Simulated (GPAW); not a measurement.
The N K edge of atom 2 in LiCNO (R3m), with 1 C at 1.19 Å and 3 Li at 2.18 Å (distorted tetrahedral, site symmetry 3m), was computed in 3 ways: excited-electron core hole (neutral cell), full core hole (charged cell) and no core hole. Program and functional: GPAW, LDA, Gaussian full width 0.9 eV up to 4 eV, rising linearly to 3.5 eV at 25 eV; cells of 4 and 16 atoms (the run without a hole in the smaller).

Each run is counted from its own lowest empty level or Fermi level and scaled to a mean of 1 over its first 20 eV.

```csv
E (eV),run 1,run 2,run 3
-2.0,0.00,0.00,0.00
-1.5,0.00,0.00,0.00
-1.0,0.00,0.00,0.22
-0.5,0.08,0.00,3.16
0.0,1.49,0.04,8.43
0.5,5.69,0.27,4.32
1.0,4.52,1.28,1.12
1.5,1.19,2.39,1.16
2.0,0.68,2.23,0.59
2.5,1.08,2.76,0.19
3.0,0.94,3.01,0.49
3.5,0.67,1.65,0.83
4.0,0.38,0.50,0.78
4.5,0.28,0.27,0.52
5.0,0.35,0.24,0.37
5.5,0.59,0.33,0.43
6.0,1.13,0.61,0.71
6.5,1.91,0.97,1.41
7.0,2.66,1.39,2.45
7.5,2.75,1.89,2.94
8.0,2.15,2.24,2.52
8.5,1.55,2.41,1.88
9.0,1.24,2.46,1.43
9.5,1.00,2.19,1.14
10.0,0.74,1.64,0.96
10.5,0.57,1.18,0.78
11.0,0.50,0.95,0.60
11.5,0.45,0.81,0.50
12.0,0.41,0.69,0.46
12.5,0.38,0.60,0.42
13.0,0.38,0.57,0.40
13.5,0.38,0.55,0.39
14.0,0.35,0.49,0.39
14.5,0.30,0.40,0.39
15.0,0.26,0.32,0.35
15.5,0.23,0.26,0.31
16.0,0.23,0.25,0.27
16.5,0.25,0.25,0.27
17.0,0.27,0.25,0.31
17.5,0.29,0.26,0.39
18.0,0.33,0.26,0.52
18.5,0.40,0.26,0.69
19.0,0.50,0.27,0.92
19.5,0.66,0.31,1.16
20.0,0.87,0.37,1.39
20.5,1.10,0.46,1.56
21.0,1.32,0.58,1.64
21.5,1.47,0.71,1.63
22.0,1.53,0.85,1.55
22.5,1.49,0.97,1.44
23.0,1.39,1.06,1.33
23.5,1.25,1.12,1.23
24.0,1.11,1.13,1.13
24.5,0.99,1.11,1.05
25.0,0.90,1.07,0.97
25.5,0.85,1.03,0.92
26.0,0.85,1.01,0.89
26.5,0.90,1.02,0.91
27.0,0.97,1.07,0.96
27.5,1.06,1.15,1.03
28.0,1.12,1.24,1.12
28.5,1.14,1.31,1.18
29.0,1.11,1.34,1.21
29.5,1.02,1.31,1.18
30.0,0.90,1.23,1.10
30.5,0.76,1.11,0.97
31.0,0.63,0.97,0.83
```

Which run is which?

Run 1: excited-electron core hole (neutral cell) (area from −2 to 6 eV 9.2, main maxima 0.7 eV (6.23), 2.6 eV (1.11), 7.3 eV (2.82) and 22.0 eV (1.53)). Run 2: no core hole (area from −2 to 6 eV 7.6, main maxima 1.6 eV (2.41), 2.9 eV (3.09), 8.9 eV (2.46) and 23.9 eV (1.13)). Run 3: full core hole (charged cell) (area from −2 to 6 eV 11.5, main maxima 0.0 eV (8.43), 3.7 eV (0.85), 7.5 eV (2.94) and 21.2 eV (1.65)). With each curve scaled to its own mean, the area from −2 to 6 eV with the hole is 9.2 against 7.6, and the centre of weight from −1 to 20 eV moves by -1.1 eV: the hole pulls the absorber's empty states down.

Wall times in the study that this comes from, which may hold more runs than are used here (GPAW, LDA, LiCNO, cutoff 500 eV), all on 4 MPI ranks of Intel Xeon Platinum 8559C (Emerald Rapids), shared host:

| run | atoms | k-mesh | spectrum's k-mesh | empty bands | core hole | wall time |
| --- | --- | --- | --- | --- | --- | --- |
| SCF | 4 | 9×9×9 | – | – | – | 34 s |
| core-level spectrum | 4 | 9×9×9 | 8×8×8 | 30 | – | 3 min |
| core-level spectrum | 16 | 4×4×4 | 4×4×4 | 109 | FCH | 88 s |
| core-level spectrum | 16 | 4×4×4 | 4×4×4 | 109 | XCH | 86 s |

[Banner, clock and machine lines of the logs are left out without a mark of their own.]

[Logs are printed without paths, hosts, clocks, repeated set-up lines and the standing remarks that a program may print on its own settings, such as how far it seeks lower states.]

[Hosts, paths, dates, database ids (printed as entryN), source tags and the programs' standing remarks are cut or masked in the printed files.]

[Lists of maxima count a maximum above −3 eV only where it reaches 4 % of the highest in the window and stands out from its surroundings by 2 % of it (1.5 % where it reaches 55 %); shoulders and weaker maxima are passed over, and of the rest the first, up to two pre-edge ones and the few strongest are named.]
